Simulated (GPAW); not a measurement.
## Cost against accuracy in the optics of C

Aim: to see which settings the spectrum of C depends on, and what each costs.

Main program and level: GPAW 26.7.0; DFT, PBE, plane-wave PAW (GPAW data sets), scalar-relativistic, RPA, optical limit.

### Step 1. Set-up

The structure is cubic, space group Fd-3m (No. 227). Conventional cell: a = 3.567 Å, b = 3.567 Å, c = 3.567 Å, α = 90.00°, β = 90.00°, γ = 90.00°. Nearest to C lie 4 C at 1.54 Å.

As a file:

```xyz
2
Lattice="0.0000 1.7834 1.7834 1.7834 0.0000 1.7834 1.7834 1.7834 0.0000" Properties=species:S:1:pos:R:3 pbc="T T T"
C     2.6751    2.6751    2.6751
C     1.7834    1.7834    1.7834
```

### Step 2. Bands for the response

The response needs many more empty bands than the density does.

This step: DFT, PBE, plane-wave PAW (GPAW data sets), scalar-relativistic, bands at fixed density (GPAW 26.7.0).

Input file nscf.py:

```python
from ase.dft.bandgap import bandgap
from gpaw import GPAW, FermiDirac

calc = GPAW('gs.gpw').fixed_density(kpts={'size': (20, 20, 20), 'gamma': True}, nbands=20, convergence={'bands': 14},
                                    occupations=FermiDirac(0.001), txt='nscf.txt')
print('gap (eV)', bandgap(calc, output=None)[0])
print('direct gap (eV)', bandgap(calc, direct=True, output=None)[0])
print('top band over the Fermi level (eV)', min(calc.get_eigenvalues(kpt=k)[13] for k in range(len(calc.get_ibz_k_points()))) - calc.get_fermi_level())
calc.write('full.gpw', mode='all')
```

Command:

```bash
$ OMP_NUM_THREADS=1 python nscf.py
```

Numbers of over 12 decimals in the logs are rounded to 6 here.

The program printed:

```text
Diagonalizing LCAO Hamiltonian
Converting LCAO to pw mode
convergence criteria:
- Maximum integral of absolute [eigenst]ate change: 4e-08 eV^2 / valence electron
maximum number of iterations: 150

SCF iterations
|iter     |      energy | eigst |  dens |
|iter:   1||             | +2.92 |       |
|iter:   2||             | +1.24 |       |
|iter:   3||             | -1.07 |       |
|iter:   4||             | -2.77 |       |
|iter:   5||             | -4.93 |       |
|iter:   6||             | -6.55 |       |
|iter:   7||             | -7.81c|       |
SCF steps: 7
  __  _  _
 | _ |_)|_||  |
 |__||  | ||/\| - 26.7.0

Versions:
  Python: 3.12.14
  ASE:    3.29.0
  Numpy:  2.5.5
  Scipy:  1.18.1
  Libxc:  7.0.0

Input parameters:
  mode=PW(ecut=550.0),
  convergence={'bands': 14},
  gpts=array([14, 14, 14]),
  kpts=MonkhorstPack(size=(20, 20, 20), gamma=True),
  maxiter=150,
  nbands=20,
  occupations=Occupations(name='fermi-dirac', width=0.001, fixmagmom=False),
  parallel={},
  xc=XC(name='PBE')

--- standard output ---
gap (eV) 4.137621
direct gap (eV) 5.598950
top band over the Fermi level (eV) 25.762704
```

The job ended after 27 s (1 thread of Arm Neoverse V1, shared host; peak memory 0.17 GiB).

Numbers from this step:

```
gap on the k-mesh      : 4.138 eV
direct gap on the mesh : 5.599 eV
```

### Step 3. Dielectric function, RPA

Local fields let the induced charge screen the field inside the cell, which as a rule lowers ε, most along directions where the density is uneven.

This step: DFT, PBE, plane-wave PAW (GPAW data sets), scalar-relativistic, RPA, optical limit (GPAW 26.7.0).

Input file df.py:

```python
from gpaw.response.df import DielectricFunction

df = DielectricFunction('full.gpw', frequencies={'type': 'nonlinear', 'domega0': 0.03, 'omega2': 8},
                        ecut=70,
                        eta=0.12,
                        nbands=14,
                        txt='df.txt')
for direction in ['x']:
    df.get_dielectric_function(xc='RPA', direction=direction, filename=f'df_{direction}.csv')
```

Command:

```bash
$ OMP_NUM_THREADS=1 python df.py
```

The program printed:

```text
Using integrator: PointIntegrator
NonLinearFrequencyDescriptor(from 0.000 to 65.392 eV, 498 points)
Nonperiodic BCs:  [False False False]
Using integrator: PointIntegrator
NonLinearFrequencyDescriptor(from 0.000 to 65.392 eV, 498 points)
Nonperiodic BCs:  [False False False]

Calculating chi0 body with:
    Ground state adapter containing:
    Number of spins: 1
    Number of kpoints: 8000
    Number of irreducible kpoints: 256
    Number of completely occupied states: 4
    Number of partially occupied states: 4

    Linear response parametrization:
    q_c: [0.0, 0.0, 0.0]
[...]
Calculating chi0 optical extensions with:
    Ground state adapter containing:
    Number of spins: 1
    Number of kpoints: 8000
    Number of irreducible kpoints: 256
    Number of completely occupied states: 4
    Number of partially occupied states: 4

    Linear response parametrization:
    Number of frequency points: 498
    Planewave cutoff: 70.0
    Number of bands: 14
    Number of planewaves: 15
    Broadening (eta): 0.12
Integrating chi0 head and wings.

Symmetries of q_c:
    Direct symmetries (Uq -> q): 24
    Indirect symmetries (TUq -> q): 24
In total 48 allowed symmetries.

256 groups of equivalent kpoints. 96.8% reduction.

Integral kind: spectral function wings
```

Wall time 4.9 s (1 thread); peak memory 0.17 GiB.

Read-outs, printed or worked out from the files:

* electronic dielectric constant ε∞, mean over x, y and z (by symmetry where fewer were run): 5.779
* main peak of Im epsilon, first axis: 11.54 eV

Values under the direct gap are tails of Lorentzian lines. Im ε, E ∥ x against photon energy; read off at these points:

photon energy (eV), Im ε, E ∥ x and a bar:
```
     0.00        0.0 
     0.50        0.0 
     1.00        0.0 
     1.50        0.0 
     2.00        0.0 
     2.50        0.0 
     3.00        0.0 
     3.50        0.1 
     4.00        0.1 
     4.50        0.1 
     5.00        0.2 
     5.50        0.4 #
     6.00        1.7 ##
     6.50        2.8 ####
     7.00        2.7 ###
     7.50        3.0 ####
     8.00        3.9 #####
     8.50        4.2 #####
     9.00        5.1 ######
     9.50        5.7 #######
    10.00        7.6 ##########
    10.50        9.1 ############
    11.00       20.7 ##########################
    11.50       23.5 ##############################
    12.00        9.5 ############
    12.50        7.8 ##########
    12.92       10.9 ##############
    13.00       10.3 #############
    13.50        5.6 #######
```

The most distinct maxima of the Im ε, E ∥ x lie at 11.56 and 12.92 eV, the highest at 11.6 eV. 

### Step 4. Scissors of 0.25 eV

The gap is opened by hand; the transitions move up and the static response falls.

Changes to df.py since step 3:

```diff
@@ -6,2 +6,3 @@
                         nbands=14,
+                        eshift=0.25,
                         txt='df.txt')
```

Command:

```bash
$ OMP_NUM_THREADS=1 python df.py
```

The program printed:

```text
Using integrator: PointIntegrator
NonLinearFrequencyDescriptor(from 0.000 to 65.392 eV, 498 points)
Nonperiodic BCs:  [False False False]
Using integrator: PointIntegrator
NonLinearFrequencyDescriptor(from 0.000 to 65.392 eV, 498 points)
Nonperiodic BCs:  [False False False]

Calculating chi0 body with:
    Ground state adapter containing:
    Number of spins: 1
    Number of kpoints: 8000
    Number of irreducible kpoints: 256
    Number of completely occupied states: 4
    Number of partially occupied states: 4

    Linear response parametrization:
    q_c: [0.0, 0.0, 0.0]
[...]
Calculating chi0 optical extensions with:
    Ground state adapter containing:
    Number of spins: 1
    Number of kpoints: 8000
    Number of irreducible kpoints: 256
    Number of completely occupied states: 4
    Number of partially occupied states: 4

    Linear response parametrization:
    Number of frequency points: 498
    Planewave cutoff: 70.0
    Number of bands: 14
    Number of planewaves: 15
    Broadening (eta): 0.12
Integrating chi0 head and wings.

Symmetries of q_c:
    Direct symmetries (Uq -> q): 24
    Indirect symmetries (TUq -> q): 24
In total 48 allowed symmetries.

256 groups of equivalent kpoints. 96.8% reduction.

Integral kind: spectral function wings
```

Elapsed: 4.9 s, on 1 thread; peak memory 0.17 GiB.

Numbers from this step:

| Item | Value |
| --- | --- |
| electronic dielectric constant ε∞, mean over x, y and z (by symmetry where fewer were run) | 5.675 |
| main peak of Im epsilon, first axis | 11.78 eV |

The Im ε has structure finer than the step of the table below, so its rows give means over 0.5 eV, whole bins alone (the curve runs from 0 to 14.0 eV). Peaks (eV: height): base run 11.56: 24.2, 12.92: 10.9; scissors of 0.25 eV 11.79: 24.3, 13.17: 10.9.

The runs together. The Im ε by photon energy; means over each step:

```tsv
photon energy (eV)	base run	scissors of 0.25 eV
0.5	0.00520	0.00480
1.0	0.0106	0.00978
1.5	0.0164	0.0151
2.0	0.0230	0.0211
2.5	0.0306	0.0279
3.0	0.0400	0.0362
3.5	0.0523	0.0468
4.0	0.0696	0.0610
4.5	0.0975	0.0825
5.0	0.158	0.121
5.5	0.490	0.243
6.0	1.62	1.15
6.5	2.52	2.05
7.0	2.78	2.61
7.5	3.33	3.17
8.0	3.80	3.49
8.5	4.31	4.06
9.0	5.07	4.50
9.5	5.80	5.53
10.0	7.66	6.34
10.5	9.91	8.63
11.0	18.8	14.1
11.5	20.5	20.7
12.0	9.99	15.9
12.5	8.13	7.98
13.0	9.69	9.61
13.5	5.85	7.63
```

ε∞ goes from 5.78 to 5.67 and the main peak goes from 11.5 to 11.8 eV, at about the same cost with the bands' step included (this step alone took 4.9 s, against 4.9 s).

### Step 5. Scissors of 0.5 eV

A scissors shift moves all empty bands up rigidly, as a cheap stand-in for the quasiparticle correction.

Changes to df.py since step 4:

```diff
@@ -6,3 +6,3 @@
                         nbands=14,
-                        eshift=0.25,
+                        eshift=0.5,
                         txt='df.txt')
```

Command:

```bash
$ OMP_NUM_THREADS=1 python df.py
```

The program printed:

```text
Using integrator: PointIntegrator
NonLinearFrequencyDescriptor(from 0.000 to 65.392 eV, 498 points)
Nonperiodic BCs:  [False False False]
Using integrator: PointIntegrator
NonLinearFrequencyDescriptor(from 0.000 to 65.392 eV, 498 points)
Nonperiodic BCs:  [False False False]

Calculating chi0 body with:
    Ground state adapter containing:
    Number of spins: 1
    Number of kpoints: 8000
    Number of irreducible kpoints: 256
    Number of completely occupied states: 4
    Number of partially occupied states: 4

    Linear response parametrization:
    q_c: [0.0, 0.0, 0.0]
[...]
Calculating chi0 optical extensions with:
    Ground state adapter containing:
    Number of spins: 1
    Number of kpoints: 8000
    Number of irreducible kpoints: 256
    Number of completely occupied states: 4
    Number of partially occupied states: 4

    Linear response parametrization:
    Number of frequency points: 498
    Planewave cutoff: 70.0
    Number of bands: 14
    Number of planewaves: 15
    Broadening (eta): 0.12
Integrating chi0 head and wings.

Symmetries of q_c:
    Direct symmetries (Uq -> q): 24
    Indirect symmetries (TUq -> q): 24
In total 48 allowed symmetries.

256 groups of equivalent kpoints. 96.8% reduction.

Integral kind: spectral function wings
```

Run time: 4.8 s. Hardware: 1 thread; peak memory 0.17 GiB.

This step gave:

| Item | Value |
| --- | --- |
| electronic dielectric constant ε∞, mean over x, y and z (by symmetry where fewer were run) | 5.575 |
| main peak of Im epsilon, first axis | 12.03 eV |

The Im ε has structure finer than the step of the table below, so its rows give means over 0.5 eV, whole bins alone (the curve runs from 0 to 14.0 eV). Peaks (eV: height): base run 11.56: 24.2, 12.92: 10.9; scissors of 0.5 eV 12.02: 24.2, 13.43: 10.9.

The runs together. The Im ε by photon energy; means over each step:

```tsv
photon energy (eV)	base run	scissors of 0.5 eV
0.5	0.00520	0.00445
1.0	0.0106	0.00905
1.5	0.0164	0.0140
2.0	0.0230	0.0194
2.5	0.0306	0.0256
3.0	0.0400	0.0330
3.5	0.0523	0.0421
4.0	0.0696	0.0542
4.5	0.0975	0.0713
5.0	0.158	0.0992
5.5	0.490	0.159
6.0	1.62	0.491
6.5	2.52	1.62
7.0	2.78	2.52
7.5	3.33	2.79
8.0	3.80	3.33
8.5	4.31	3.80
9.0	5.07	4.31
9.5	5.80	5.08
10.0	7.66	5.80
10.5	9.91	7.66
11.0	18.8	9.89
11.5	20.5	18.8
12.0	9.99	20.5
12.5	8.13	9.99
13.0	9.69	8.14
13.5	5.85	9.67
```

ε∞ goes from 5.78 to 5.57 and the main peak goes from 11.5 to 12.0 eV, at about the same cost with the bands' step included (this step alone took 4.8 s, against 4.9 s).

### Step 6. Scissors of 0.75 eV

Changes to df.py since step 5:

```diff
@@ -6,3 +6,3 @@
                         nbands=14,
-                        eshift=0.5,
+                        eshift=0.75,
                         txt='df.txt')
```

Command:

```bash
$ OMP_NUM_THREADS=1 python df.py
```

The program printed:

```text
Using integrator: PointIntegrator
NonLinearFrequencyDescriptor(from 0.000 to 65.392 eV, 498 points)
Nonperiodic BCs:  [False False False]
Using integrator: PointIntegrator
NonLinearFrequencyDescriptor(from 0.000 to 65.392 eV, 498 points)
Nonperiodic BCs:  [False False False]

Calculating chi0 body with:
    Ground state adapter containing:
    Number of spins: 1
    Number of kpoints: 8000
    Number of irreducible kpoints: 256
    Number of completely occupied states: 4
    Number of partially occupied states: 4

    Linear response parametrization:
    q_c: [0.0, 0.0, 0.0]
[...]
Calculating chi0 optical extensions with:
    Ground state adapter containing:
    Number of spins: 1
    Number of kpoints: 8000
    Number of irreducible kpoints: 256
    Number of completely occupied states: 4
    Number of partially occupied states: 4

    Linear response parametrization:
    Number of frequency points: 498
    Planewave cutoff: 70.0
    Number of bands: 14
    Number of planewaves: 15
    Broadening (eta): 0.12
Integrating chi0 head and wings.

Symmetries of q_c:
    Direct symmetries (Uq -> q): 24
    Indirect symmetries (TUq -> q): 24
In total 48 allowed symmetries.

256 groups of equivalent kpoints. 96.8% reduction.

Integral kind: spectral function wings
```

Run time: 4.9 s. Hardware: 1 thread; peak memory 0.17 GiB.

Read-outs, printed or worked out from the files:

| Property | Result |
| --- | --- |
| electronic dielectric constant ε∞, mean over x, y and z (by symmetry where fewer were run) | 5.479 |
| main peak of Im epsilon, first axis | 12.28 eV |

The Im ε has structure finer than the step of the table below, so its rows give means over 0.5 eV, whole bins alone (the curve runs from 0 to 14.0 eV). Peaks (eV: height): base run 11.56: 24.2, 12.92: 10.9; scissors of 0.75 eV 12.26: 24.0, 13.69: 10.8.

The runs together. Table of Im ε by photon energy; means over each step:

```tsv
photon energy (eV)	base run	scissors of 0.75 eV
0.5	0.00520	0.00413
1.0	0.0106	0.00839
1.5	0.0164	0.0129
2.0	0.0230	0.0179
2.5	0.0306	0.0235
3.0	0.0400	0.0301
3.5	0.0523	0.0382
4.0	0.0696	0.0485
4.5	0.0975	0.0627
5.0	0.158	0.0840
5.5	0.490	0.123
6.0	1.62	0.245
6.5	2.52	1.15
7.0	2.78	2.05
7.5	3.33	2.61
8.0	3.80	3.18
8.5	4.31	3.49
9.0	5.07	4.06
9.5	5.80	4.50
10.0	7.66	5.54
10.5	9.91	6.35
11.0	18.8	8.62
11.5	20.5	14.2
12.0	9.99	20.6
12.5	8.13	15.9
13.0	9.69	7.97
13.5	5.85	9.61
```

ε∞ goes from 5.78 to 5.48 and the main peak goes from 11.5 to 12.3 eV, at about the same cost with the bands' step included (this step alone took 4.9 s, against 4.9 s).

### Step 7. Scissors of 1 eV

Changes to df.py since step 6:

```diff
@@ -6,3 +6,3 @@
                         nbands=14,
-                        eshift=0.75,
+                        eshift=1,
                         txt='df.txt')
```

Command:

```bash
$ OMP_NUM_THREADS=1 python df.py
```

The program printed:

```text
Using integrator: PointIntegrator
NonLinearFrequencyDescriptor(from 0.000 to 65.392 eV, 498 points)
Nonperiodic BCs:  [False False False]
Using integrator: PointIntegrator
NonLinearFrequencyDescriptor(from 0.000 to 65.392 eV, 498 points)
Nonperiodic BCs:  [False False False]

Calculating chi0 body with:
    Ground state adapter containing:
    Number of spins: 1
    Number of kpoints: 8000
    Number of irreducible kpoints: 256
    Number of completely occupied states: 4
    Number of partially occupied states: 4

    Linear response parametrization:
    q_c: [0.0, 0.0, 0.0]
[...]
Calculating chi0 optical extensions with:
    Ground state adapter containing:
    Number of spins: 1
    Number of kpoints: 8000
    Number of irreducible kpoints: 256
    Number of completely occupied states: 4
    Number of partially occupied states: 4

    Linear response parametrization:
    Number of frequency points: 498
    Planewave cutoff: 70.0
    Number of bands: 14
    Number of planewaves: 15
    Broadening (eta): 0.12
Integrating chi0 head and wings.

Symmetries of q_c:
    Direct symmetries (Uq -> q): 24
    Indirect symmetries (TUq -> q): 24
In total 48 allowed symmetries.

256 groups of equivalent kpoints. 96.8% reduction.

Integral kind: spectral function wings
```

The job ended after 4.9 s (1 thread; peak memory 0.17 GiB).

Read-outs, printed or worked out from the files:

| Property | Result |
| --- | --- |
| electronic dielectric constant ε∞, mean over x, y and z (by symmetry where fewer were run) | 5.388 |
| main peak of Im epsilon, first axis | 12.53 eV |

The Im ε has structure finer than the step of the table below, so its rows give means over 0.5 eV, whole bins alone (the curve runs from 0 to 14.0 eV). Peaks (eV: height): base run 11.56: 24.2, 12.92: 10.9; scissors of 1 eV 12.50: 23.9.

The runs together. Table of Im ε by photon energy; means over each step:

```tsv
photon energy (eV)	base run	scissors of 1 eV
0.5	0.00520	0.00384
1.0	0.0106	0.00780
1.5	0.0164	0.0120
2.0	0.0230	0.0165
2.5	0.0306	0.0217
3.0	0.0400	0.0276
3.5	0.0523	0.0348
4.0	0.0696	0.0438
4.5	0.0975	0.0557
5.0	0.158	0.0727
5.5	0.490	0.100
6.0	1.62	0.160
6.5	2.52	0.493
7.0	2.78	1.62
7.5	3.33	2.53
8.0	3.80	2.78
8.5	4.31	3.33
9.0	5.07	3.81
9.5	5.80	4.30
10.0	7.66	5.08
10.5	9.91	5.80
11.0	18.8	7.66
11.5	20.5	9.94
12.0	9.99	18.8
12.5	8.13	20.5
13.0	9.69	9.96
13.5	5.85	8.16
```

ε∞ goes from 5.78 to 5.39 and the main peak goes from 11.5 to 12.5 eV, at about the same cost with the bands' step included (this step alone took 4.9 s, against 4.9 s).

### Step 8. Scissors of 1.5 eV

Changes to df.py since step 7:

```diff
@@ -6,3 +6,3 @@
                         nbands=14,
-                        eshift=1,
+                        eshift=1.5,
                         txt='df.txt')
```

Command:

```bash
$ OMP_NUM_THREADS=1 python df.py
```

The program printed:

```text
Using integrator: PointIntegrator
NonLinearFrequencyDescriptor(from 0.000 to 65.392 eV, 498 points)
Nonperiodic BCs:  [False False False]
Using integrator: PointIntegrator
NonLinearFrequencyDescriptor(from 0.000 to 65.392 eV, 498 points)
Nonperiodic BCs:  [False False False]

Calculating chi0 body with:
    Ground state adapter containing:
    Number of spins: 1
    Number of kpoints: 8000
    Number of irreducible kpoints: 256
    Number of completely occupied states: 4
    Number of partially occupied states: 4

    Linear response parametrization:
    q_c: [0.0, 0.0, 0.0]
[...]
Calculating chi0 optical extensions with:
    Ground state adapter containing:
    Number of spins: 1
    Number of kpoints: 8000
    Number of irreducible kpoints: 256
    Number of completely occupied states: 4
    Number of partially occupied states: 4

    Linear response parametrization:
    Number of frequency points: 498
    Planewave cutoff: 70.0
    Number of bands: 14
    Number of planewaves: 15
    Broadening (eta): 0.12
Integrating chi0 head and wings.

Symmetries of q_c:
    Direct symmetries (Uq -> q): 24
    Indirect symmetries (TUq -> q): 24
In total 48 allowed symmetries.

256 groups of equivalent kpoints. 96.8% reduction.

Integral kind: spectral function wings
```

Run time: 5 s. Hardware: 1 thread; peak memory 0.17 GiB.

Numbers from this step:

```
electronic dielectric constant ε∞, mean over x, y and z (by symmetry where fewer were run) : 5.218
main peak of Im epsilon, first axis                                                        : 13.03 eV
```

The Im ε has structure finer than the step of the table below, so its rows give means over 0.5 eV, whole bins alone (the curve runs from 0 to 14.0 eV). Peaks (eV: height): base run 11.56: 24.2, 12.92: 10.9; scissors of 1.5 eV 13.00: 23.8.

The runs together. Table of Im ε by photon energy; means over each step:

```tsv
photon energy (eV)	base run	scissors of 1.5 eV
0.5	0.00520	0.00335
1.0	0.0106	0.00678
1.5	0.0164	0.0104
2.0	0.0230	0.0143
2.5	0.0306	0.0186
3.0	0.0400	0.0235
3.5	0.0523	0.0293
4.0	0.0696	0.0363
4.5	0.0975	0.0452
5.0	0.158	0.0570
5.5	0.490	0.0739
6.0	1.62	0.101
6.5	2.52	0.161
7.0	2.78	0.494
7.5	3.33	1.62
8.0	3.80	2.53
8.5	4.31	2.79
9.0	5.07	3.34
9.5	5.80	3.81
10.0	7.66	4.31
10.5	9.91	5.08
11.0	18.8	5.81
11.5	20.5	7.65
12.0	9.99	9.92
12.5	8.13	18.8
13.0	9.69	20.5
13.5	5.85	9.98
```

ε∞ goes from 5.78 to 5.22, at about the same cost with the bands' step included (this step alone took 5 s, against 4.9 s).

### Step 9. Cost and result

Times include the step that made the bands; memory is that of the last step alone.

Times are for 1 thread of Arm Neoverse V1, shared host. The runs compared:

```tsv
no.	run	electronic dielectric constant ε∞, mean over x, y and z (by symmetry where fewer were run)	time	memory (GiB)
1	dielectric function, RPA	5.779	32 s	0.17
2	scissors of 0.25 eV	5.675	31 s	0.17
3	scissors of 0.5 eV	5.575	31 s	0.17
4	scissors of 0.75 eV	5.479	31 s	0.17
5	scissors of 1 eV	5.388	32 s	0.17
6	scissors of 1.5 eV	5.218	32 s	0.17
```

### Step 10. Outcome

```yaml
electronic_dielectric_constant_eps_infinity_mean_over_x_y_and_z_by_symmetry_where_fewer_were_run_rpa: 5.78
main_peak_of_im_epsilon_first_axis: 11.5 eV
```

What this shows: ε∞ moves most in “scissors of 1.5 eV” (-10 %), “scissors of 1 eV” (-7 %) and “scissors of 0.75 eV” (-5 %). On the mesh the gap is 4.14 eV and the least direct gap 5.60 eV, so on this mesh the band edges lie at different points. Across the runs of step 9 the electronic dielectric constant ε∞, mean over x, y and z (by symmetry where fewer were run) runs from 5.22 (scissors of 1.5 eV) to 5.78 (dielectric function, RPA). Excitons and phonon-assisted transitions are missing; PBE gaps are as a rule too small, which pulls the onset down and ε∞ up. The sum runs over mesh points, so small or evenly spaced maxima can still be ripples of the mesh.

[Machine, clock and banner lines and Python warnings are left out of the logs.]

[Logs are printed without paths, hosts, clocks, repeated set-up lines and the standing remarks that a program may print on its own settings, such as how far it seeks lower states.]

[Hosts, paths, dates, database ids (printed as entryN), source tags and the programs' standing remarks are cut or masked in the printed files.]
